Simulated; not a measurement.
**AlGaN2: complex band structure**

How good a tunnel barrier is AlGaN2, and along which direction does it leak most?

Program: an electronic-structure code. Level of theory: PBE DFT, plane waves, PAW files, in the first sound run; inputs show where later runs differ. Results are calculated unless marked as measured.

Most raw output is cut from this account.

## Step 1: Starting point

The structure is tetragonal, space group P-4m2 (No. 115). The conventional cell has a = 3.141 Å, b = 3.141 Å, c = 4.424 Å, α = 90.00°, β = 90.00°, γ = 90.00°. Nearest to Al lie 4 N at 1.89 Å. Ga has 4 N at 1.95 Å nearest. Nearest to N lie 2 Al at 1.89 Å and 2 Ga at 1.95 Å. Farther neighbours and most contacts between anions are not listed.

## Step 2: The bulk crystal and its band edges

The energy window and the wavevectors of the next steps follow from the band edges, so these are searched first, off the mesh as well.

File input.yaml:

```yaml
crystal:
  lattice:
    - [3.1408770487, 0.0, 0.0]
    - [0.0, 3.1408770487, 0.0]
    - [0.0, 0.0, 4.42383794]
  atoms:
    - { symbol: Al, position: [0.5, 0.5, 0.5] }
    - { symbol: Ga, position: [0.0, 0.0, 0.0] }
    - { symbol: "N", position: [0.5, 0.0, 0.73826481] }
    - { symbol: "N", position: [0.0, 0.5, 0.26173519] }
kpoints:
  mp_grid: { grid: [7, 7, 5] }
  band_path: { path: [VBM, CBM], npoints: 30 }
scf:
  occupations: { method: fixed }
hamiltonian:
  xc: pbe
output:
  eigenvalues: true
```

The run is started by

```bash
dft run input.yaml --threads 2 --pin off --max-ram 4096MiB --backend cpu --events-out ev --progress --plain --runs-dir out
```

Elapsed: 9.9 s, on 2 threads of Arm Neoverse N1, shared host; peak memory 0.29 GiB.

Numbers from this step:

```yaml
free_energy: -5092.0921 eV
fermi_energy: 8.416 eV
gap_on_the_k_mesh: 2.835 eV
gap_on_path: 2.835 eV, by band count; negative where bands overlap
direct_gap_on_path: 2.835 eV
edge_places_on_path: 0, 0 1/A along the path
```

Levels at VBM (eV): -5.52, -2.32, -2.32, -0.24, 0.00, 0.00, 2.84, 3.60, 7.64.

The searched edges give 2.84 eV, as on the mesh.

## Step 3: Decaying states in the gap, plane (001), k-mesh 7×7×5

This step: PBE DFT, plane waves, PAW files; complex bands by layer matching along the plane's normal.

The same crystal is laid in a cell whose first two vectors span the (001) plane (indices of the standard conventional cell, whose axes can be ordered otherwise than in the bulk input). At fixed energy and wavevector in the plane the solver finds all kz, real and complex. A few wavevectors are listed, (0, 0) and (0.5, 0) in units of the plane's reciprocal vectors; the slowest state needn't be among them.

input.yaml, as its differences from that of step 2:

```diff
@@ -12,3 +12,2 @@
   mp_grid: { grid: [7, 7, 5] }
-  band_path: { path: [VBM, CBM], npoints: 30 }
 scf:
@@ -19 +18,6 @@
   eigenvalues: true
+  transmission:
+    leads: [[0, 0]]
+    kpoints: [[0.0, 0.0], [0.5, 0.0]]
+    e_range: [-1.0, 3.84]
+    de: 0.08
```

Wall time 8.9 s (2 threads); peak memory 0.32 GiB; 14 s of CPU time.

This step gave:

```
level to which the leads are filled                       : 1.418 eV from the Fermi level
decay constant at the filling level, zone centre          : 0.2420 Å⁻¹
decay constant at the filling level, slowest listed point : 0.242 Å⁻¹
```

K parallel (0, 0); values up to 1.5 1/Å, a degenerate pair printed once or twice; energies at which all values exceed this have no row. The Im kz of the slowest decaying states by energy, zero at the highest filled level on the SCF mesh:

```csv
energy (eV),decay 1 (Å⁻¹),decay 2 (Å⁻¹),decay 3 (Å⁻¹),decay 4 (Å⁻¹)
-1.00,0.0358,0.782,-,-
-0.84,0.767,-,-,-
-0.60,0.744,-,-,-
-0.44,0.728,-,-,-
-0.20,0.0537,0.705,-,-
-0.04,0.120,0.689,-,-
0.12,0.157,0.188,0.673,-
0.36,0.193,0.315,0.648,-
0.52,0.210,0.372,0.632,1.49
0.76,0.227,0.438,0.606,1.46
0.92,0.235,0.474,0.588,1.44
1.08,0.240,0.506,0.569,1.43
1.32,0.242,0.541,0.546,1.40
1.48,0.241,0.521,0.570,1.38
1.72,0.234,0.490,0.600,1.35
1.88,0.225,0.468,0.619,1.33
2.04,0.214,0.445,0.635,1.32
2.28,0.189,0.408,0.658,1.29
2.44,0.165,0.382,0.671,1.27
2.68,0.109,0.339,0.689,1.24
2.84,0.308,0.699,1.22,-
3.00,0.274,0.709,1.20,-
3.24,0.212,0.722,1.17,-
3.40,0.158,0.730,1.14,-
3.64,0.740,1.11,-,-
3.80,0.746,1.09,-,-
```

K parallel (0.5, 0); values up to 1.5 1/Å, a degenerate pair printed once or twice; energies at which all values exceed this have no row. Table of Im kz of the slowest decaying states by energy, zero at the highest filled level on the SCF mesh:

```csv
energy (eV),decay 1 (Å⁻¹),decay 2 (Å⁻¹),decay 3 (Å⁻¹),decay 4 (Å⁻¹)
-1.00,0.599,1.35,-,-
-0.84,0.0658,0.469,0.743,1.33
-0.60,0.0165,0.187,0.938,1.31
-0.44,0.126,0.233,0.371,1.00
-0.20,0.193,0.286,0.565,1.06
-0.04,0.224,0.314,0.632,1.09
0.12,0.250,0.339,0.679,1.11
0.36,0.282,0.371,0.730,1.14
0.52,0.299,0.390,0.756,1.15
0.76,0.321,0.414,0.785,1.16
0.92,0.333,0.429,0.801,1.15
1.08,0.344,0.442,0.814,1.13
1.32,0.357,0.459,0.829,1.11
1.48,0.364,0.469,0.837,1.09
1.72,0.373,0.482,0.847,1.06
1.88,0.377,0.489,0.851,1.05
2.04,0.380,0.496,0.855,1.03
2.28,0.382,0.503,0.859,1.00
2.44,0.383,0.507,0.860,0.982
2.68,0.381,0.512,0.861,0.954
2.84,0.378,0.513,0.860,0.936
3.00,0.374,0.514,0.859,0.917
3.24,0.366,0.514,0.856,0.888
3.40,0.359,0.512,0.854,0.869
3.64,0.346,0.508,0.839,0.849
3.80,0.334,0.504,0.820,0.845
```

At the listed wavevectors the last open channel is at -0.04 eV and the next at +2.84 eV on the grid. At +1.40 eV, the grid energy nearest the filling level (the middle of the gap on the SCF mesh), the slowest state at the listed wavevectors decays with κ = 0.242 Å⁻¹, its amplitude falling by e over 4.1 Å. Through 1 nm of this crystal that state's transmission falls by exp(−2 × 0.242 Å⁻¹ × 10 Å) = 0.0079.

## Step 4: Decay over the two-dimensional zone

The listed points could miss the slowest state, so one energy near mid-gap is solved on a mesh of 20×20.

input.yaml, as its differences from that of step 3:

```diff
@@ -18,6 +18,2 @@
   eigenvalues: true
-  transmission:
-    leads: [[0, 0]]
-    kpoints: [[0.0, 0.0], [0.5, 0.0]]
-    e_range: [-1.0, 3.84]
-    de: 0.08
+  transmission: { leads: [[0, 0]], kmesh: [20, 20], e_range: [1.42, 1.43], de: 0.05 }
```

Elapsed: 45 s, on 2 threads; peak memory 0.32 GiB; 44 s of CPU time.

This step gave:

```yaml
least_decay_constant_on_the_mesh: 0.2417 Å⁻¹
```

Slowest decay constant (1/Å; 0 where a channel is open) over k1 and k2. At 1.4200 eV from the Fermi level.

Ten even steps from '_' (0.242) to '@' (0.601):
```
----==****##%%@@%%++==++%%@@%%##****==--
======++##%%%%@@##++==++##@@%%%%##++====
++**++++##%%@@@@##++==++##@@@@%%##++++**
++**######@@@@@@##++==++##@@@@@@######**
**##%%%%@@%%@@@@**++++++**@@@@%%@@%%%%##
##%%%%@@@@@@%%%%**++++++**%%%%@@@@@@%%%%
%%@@@@@@@@@@%%##**++==++**##%%@@@@@@@@@@
##%%######******++++==++++******######%%
==++++++++++++++++::..::++++++++++++++++
--========++++====..__..====++++========
==++++++++++++++++::..::++++++++++++++++
##%%######******++++==++++******######%%
%%@@@@@@@@@@%%##**++==++**##%%@@@@@@@@@@
##%%%%@@@@@@%%%%**++++++**%%%%@@@@@@%%%%
**##%%%%@@%%@@@@**++++++**@@@@%%@@%%%%##
++**######@@@@@@##++==++##@@@@@@######**
++**++++##%%@@@@##++==++##@@@@%%##++++**
======++##%%%%@@##++==++##@@%%%%##++====
----==****##%%@@%%++==++%%@@%%##****==--
::--==++++**##%%##==--==##%%##**++++==--
```
Columns: k1 (b1) from -0.5 to 0.45; rows upwards: k2 (b2) from -0.5 to 0.45.

The least value on the mesh is 0.242 Å⁻¹ at +1.42 eV. At that energy the listed points give about 0.242 Å⁻¹ by interpolation, so the mesh holds no clearly slower state.

## Step 5: Complex bands, plane (100), k-mesh 7×5×7

The same for the (100) plane, at (0, 0) and (0.5, 0), to see how the decay depends on direction.

File input.yaml:

```yaml
crystal:
  lattice:
    - [3.1408770487, 0.0, 0.0]
    - [0.0, 4.42383794, 0.0]
    - [0.0, 0.0, 3.1408770487]
  atoms:
    - { symbol: Al, position: [0.5, 0.5, 0.5] }
    - { symbol: Ga, position: [0.0, 0.0, 0.0] }
    - { symbol: "N", position: [0.0, 0.26173519, 0.5] }
    - { symbol: "N", position: [0.5, 0.73826481, 0.0] }
kpoints:
  mp_grid: { grid: [7, 5, 7] }
scf:
  occupations: { method: fixed }
hamiltonian:
  xc: pbe
output:
  eigenvalues: true
  transmission:
    leads: [[0, 0]]
    kpoints: [[0.0, 0.0], [0.5, 0.0]]
    e_range: [-1.0, 3.84]
    de: 0.1
```

It took 20 s on 2 threads; peak memory 0.35 GiB.

Numbers from this step:

```
decay constant at the filling level, zone centre          : 0.1953 Å⁻¹
decay constant at the filling level, slowest listed point : 0.1953 Å⁻¹
```

K parallel (0, 0); values up to 1.5 1/Å, a degenerate pair printed once or twice; energies at which all values exceed this have no row. Table of Im kz of the slowest decaying states by energy, zero at the highest filled level on the SCF mesh:

```csv
energy (eV),decay 1 (Å⁻¹),decay 2 (Å⁻¹),decay 3 (Å⁻¹),decay 4 (Å⁻¹)
-1.00,0.0127,0.259,1.20,1.21
-0.80,0.0845,0.266,1.14,1.18
-0.60,0.267,1.08,1.16,1.48
-0.40,0.257,1.01,1.14,1.47
-0.20,0.172,0.912,1.12,1.45
0.00,0.00994,0.0615,0.267,0.737
0.20,0.0997,0.321,0.630,1.07
0.30,0.119,0.343,0.673,1.05
0.50,0.148,0.382,0.734,1.02
0.70,0.167,0.416,0.776,0.992
0.90,0.181,0.449,0.809,0.957
1.10,0.189,0.404,0.559,0.835
1.30,0.194,0.383,0.658,0.855
1.50,0.195,0.369,0.771,0.872
1.70,0.193,0.356,0.783,0.886
1.90,0.186,0.344,0.795,0.898
2.10,0.174,0.330,0.806,0.907
2.30,0.157,0.314,0.818,0.915
2.50,0.131,0.295,0.831,0.921
2.60,0.112,0.285,0.839,0.924
2.80,0.0456,0.260,0.856,0.928
3.00,0.230,0.872,0.928,0.931
3.20,0.192,0.867,0.884,0.933
3.40,0.138,0.816,0.891,0.934
3.60,0.772,0.893,0.934,1.05
3.80,0.733,0.892,0.933,1.03
```

K parallel (0.5, 0); values up to 1.5 1/Å, a degenerate pair printed once or twice; energies at which all values exceed this have no row. Im kz of the slowest decaying states against energy, zero at the highest filled level on the SCF mesh:

```csv
energy (eV),decay 1 (Å⁻¹),decay 2 (Å⁻¹),decay 3 (Å⁻¹),decay 4 (Å⁻¹)
-1.00,0.0169,0.434,0.477,0.596
-0.80,0.159,0.443,0.486,0.617
-0.50,0.126,0.241,0.450,0.493
-0.30,0.182,0.277,0.452,0.494
0.00,0.236,0.319,0.451,0.492
0.20,0.263,0.341,0.448,0.489
0.40,0.285,0.359,0.443,0.483
0.70,0.312,0.382,0.433,0.471
0.90,0.326,0.395,0.424,0.461
1.20,0.344,0.408,0.411,0.442
1.40,0.354,0.394,0.420,0.428
1.60,0.362,0.379,0.411,0.427
1.90,0.352,0.373,0.381,0.436
2.10,0.331,0.359,0.378,0.441
2.40,0.294,0.318,0.384,0.446
2.60,0.264,0.285,0.387,0.448
2.80,0.228,0.246,0.389,0.450
3.10,0.153,0.166,0.391,0.451
3.30,0.0585,0.0632,0.391,0.450
3.60,0.389,0.449,0.572,0.751
3.80,0.387,0.446,0.557,0.744
```

At the listed wavevectors the last open channel is at -0.10 eV and the next at +2.90 eV on the grid. At +1.40 eV, the grid energy nearest the filling level (the middle of the gap on the SCF mesh), the slowest state at the listed wavevectors decays with κ = 0.195 Å⁻¹, its amplitude falling by e over 5.1 Å; the first such run, plane (001), gave 0.242 Å⁻¹.

## Step 6: Band edges at another level, cutoff 500 eV

This step: r2SCAN DFT, plane waves, PAW files.

The edges again with r2SCAN, at the same atoms. Against that run the cutoff is 500 eV against 420.

File input.yaml:

```yaml
crystal:
  lattice:
    - [3.1408770487, 0.0, 0.0]
    - [0.0, 3.1408770487, 0.0]
    - [0.0, 0.0, 4.42383794]
  atoms:
    - { symbol: Al, position: [0.5, 0.5, 0.5] }
    - { symbol: Ga, position: [0.0, 0.0, 0.0] }
    - { symbol: "N", position: [0.5, 0.0, 0.73826481] }
    - { symbol: "N", position: [0.0, 0.5, 0.26173519] }
kpoints:
  mp_grid: { grid: [7, 7, 5] }
  band_path: { path: [VBM, CBM], npoints: 30 }
scf:
  occupations: { method: fixed }
hamiltonian:
  xc: r2scan
output:
  eigenvalues: true
```

It took 25 s on 2 threads; peak memory 0.38 GiB; 33 s of CPU time.

This step gave:

* free energy: -5104.8072 eV
* Fermi energy: 8.146 eV
* gap on the k-mesh: 3.351 eV
* gap on path: 3.351 eV, by band count; negative where bands overlap
* direct gap on path: 3.351 eV

Levels at VBM (eV): -5.60, -2.39, -2.39, -0.22, 0.00, 0.00, 3.35, 4.10.

The searched edges give 3.35 eV, as on the mesh.

For the gap on the k-mesh, step 2 gave 2.84 eV; this run, with r2SCAN and cutoff 500 eV, gives 3.35 eV. In the generalised Kohn-Sham scheme the meta-GGA's τ-dependent potential widens gaps.

## Step 7: Complex bands at another level, cutoff 500 eV

This step: r2SCAN DFT, plane waves, PAW files; complex bands by layer matching along the plane's normal.

The complex bands at that level, over its own gap, at (0, 0) and (0.5, 0).

input.yaml, as its differences from that of step 6:

```diff
@@ -12,3 +12,2 @@
   mp_grid: { grid: [7, 7, 5] }
-  band_path: { path: [VBM, CBM], npoints: 30 }
 scf:
@@ -19 +18,6 @@
   eigenvalues: true
+  transmission:
+    leads: [[0, 0]]
+    kpoints: [[0.0, 0.0], [0.5, 0.0]]
+    e_range: [-1.0, 4.35]
+    de: 0.09
```

Run time: 20 s. Hardware: 2 threads; peak memory 0.41 GiB.

This step gave:

| Property | Result |
| --- | --- |
| level to which the leads are filled | 1.676 eV from the Fermi level |
| decay constant at the filling level, zone centre | 0.2627 Å⁻¹ |
| decay constant at the filling level, slowest listed point | 0.2627 Å⁻¹ |

K parallel (0, 0); values up to 1.5 1/Å, a degenerate pair printed once or twice; energies at which all values exceed this have no row. Im kz of the slowest decaying states against energy, zero at the highest filled level on the SCF mesh:

```csv
energy (eV),decay 1 (Å⁻¹),decay 2 (Å⁻¹),decay 3 (Å⁻¹),decay 4 (Å⁻¹)
-1.00,0.0218,0.810,-,-
-0.82,0.794,-,-,-
-0.55,0.770,-,-,-
-0.37,0.754,-,-,-
-0.19,0.0524,0.737,-,-
-0.01,0.127,0.721,-,-
0.08,0.150,0.152,0.713,-
0.26,0.183,0.268,0.696,-
0.53,0.217,0.372,0.670,-
0.71,0.233,0.422,0.652,-
0.89,0.245,0.464,0.635,-
1.16,0.257,0.516,0.607,1.47
1.34,0.262,0.546,0.587,1.45
1.52,0.263,0.568,0.572,1.43
1.79,0.261,0.536,0.606,1.40
1.97,0.257,0.515,0.625,1.38
2.15,0.249,0.492,0.643,1.36
2.42,0.233,0.456,0.667,1.33
2.60,0.217,0.430,0.681,1.31
2.78,0.196,0.403,0.694,1.29
3.05,0.149,0.359,0.711,1.26
3.23,0.0980,0.326,0.721,1.24
3.50,0.271,0.734,1.21,-
3.68,0.226,0.742,1.18,-
3.86,0.172,0.749,1.16,-
4.13,0.759,1.13,-,-
4.31,0.764,1.10,-,-
```

K parallel (0.5, 0); values up to 1.5 1/Å, a degenerate pair printed once or twice; energies at which all values exceed this have no row. Table of Im kz of the slowest decaying states by energy, zero at the highest filled level on the SCF mesh:

```csv
energy (eV),decay 1 (Å⁻¹),decay 2 (Å⁻¹),decay 3 (Å⁻¹),decay 4 (Å⁻¹)
-1.00,0.455,0.599,1.38,-
-0.73,0.151,0.310,0.897,1.35
-0.46,0.122,0.236,0.342,1.02
-0.19,0.198,0.294,0.573,1.08
-0.01,0.233,0.325,0.645,1.11
0.08,0.247,0.339,0.672,1.12
0.35,0.284,0.375,0.733,1.15
0.62,0.313,0.406,0.774,1.17
0.89,0.336,0.432,0.804,1.18
1.16,0.355,0.454,0.826,1.17
1.43,0.370,0.473,0.843,1.14
1.70,0.382,0.489,0.855,1.11
1.88,0.388,0.499,0.861,1.09
2.15,0.395,0.510,0.868,1.06
2.42,0.399,0.520,0.872,1.04
2.69,0.401,0.527,0.874,1.01
2.96,0.399,0.532,0.874,0.977
3.23,0.395,0.535,0.872,0.947
3.50,0.388,0.535,0.869,0.916
3.77,0.378,0.533,0.864,0.885
4.04,0.364,0.529,0.854,0.858
4.31,0.346,0.522,0.822,0.851
```

At the listed wavevectors the last open channel is at -0.01 eV and the next at +3.41 eV on the grid. At +1.70 eV, the grid energy nearest the filling level (the middle of the gap on the SCF mesh), the slowest state at the listed wavevectors decays with κ = 0.263 Å⁻¹, its amplitude falling by e over 3.8 Å; the first such run, plane (001), gave 0.242 Å⁻¹.

## Step 8: A repeat with changed settings

This step: PBE DFT, plane waves, PAW files; complex bands by layer matching along the plane's normal; changed: output.transmission.de = 1.0, output.transmission.e_range = [-2, 2], scf.max_iter = 60.

This run repeats an earlier one, its twin (the complex run, plane (001)), with three settings changed (output.transmission.e_range, output.transmission.de, scf.max_iter; files written aside). The setting was drawn as a possible misstep, on purpose. Where the input is shown as a difference, that is against the step before, not the twin.

input.yaml, as its differences from that of step 7:

```diff
@@ -14,4 +14,5 @@
   occupations: { method: fixed }
+  max_iter: 60
 hamiltonian:
-  xc: r2scan
+  xc: pbe
 output:
@@ -21,3 +22,3 @@
     kpoints: [[0.0, 0.0], [0.5, 0.0]]
-    e_range: [-1.0, 4.35]
-    de: 0.09
+    e_range: [-2, 2]
+    de: 1.0
```

It took 5.5 s on 2 threads; peak memory 0.29 GiB; 6.5 s of CPU time.

Residual by cycle:

cycle, log10 residual and a bar from the least value:
```
        1       -3.4 ##############################
        2       -4.3 ########################
        3       -5.2 #################
        4       -6.2 ##########
        5       -7.0 #####
        6       -7.7
```

The run finished. A setting was moved off its sound value on purpose, so it serves as a test and not as the result.

The fault put into the input: an energy step too wide for a conductance (output.transmission.de = 1.0 and output.transmission.e_range = [-2, 2]).

## Step 9: What came out

* band gap: 2.84 eV
* least decay constant at mid-gap, normal to (001): 0.242 Å⁻¹
* least decay constant at mid-gap, normal to (100): 0.195 Å⁻¹
* least decay constant on a mesh, normal to (001): 0.242 Å⁻¹
* least decay constant, r2SCAN: 0.263 Å⁻¹

With PBE, the slowest decay at the wavevectors tried is κ = 0.195 Å⁻¹, normal to (100). Through such a film the transmission near mid-gap falls as exp(−2κd), a factor of ten every 5.9 Å. The decay depends on direction: 1.2 times faster normal to (001). A free electron under a barrier of half the gap would need a mass of 0.10 mₑ to decay at this rate. With r2SCAN the gap goes from 2.84 to 3.35 eV and the decay constant, over the first 2 listed wavevectors, from 0.242 to 0.263 Å⁻¹. A semilocal functional narrows gaps, so real decay constants are likely larger.

[Logs are printed without paths, hosts, clocks, repeated set-up lines and the standing remarks that a program may print on its own settings, such as how far it seeks lower states.]

[Hosts, paths, dates, database ids (printed as entryN), source tags and the programs' standing remarks are cut or masked in the printed files.]
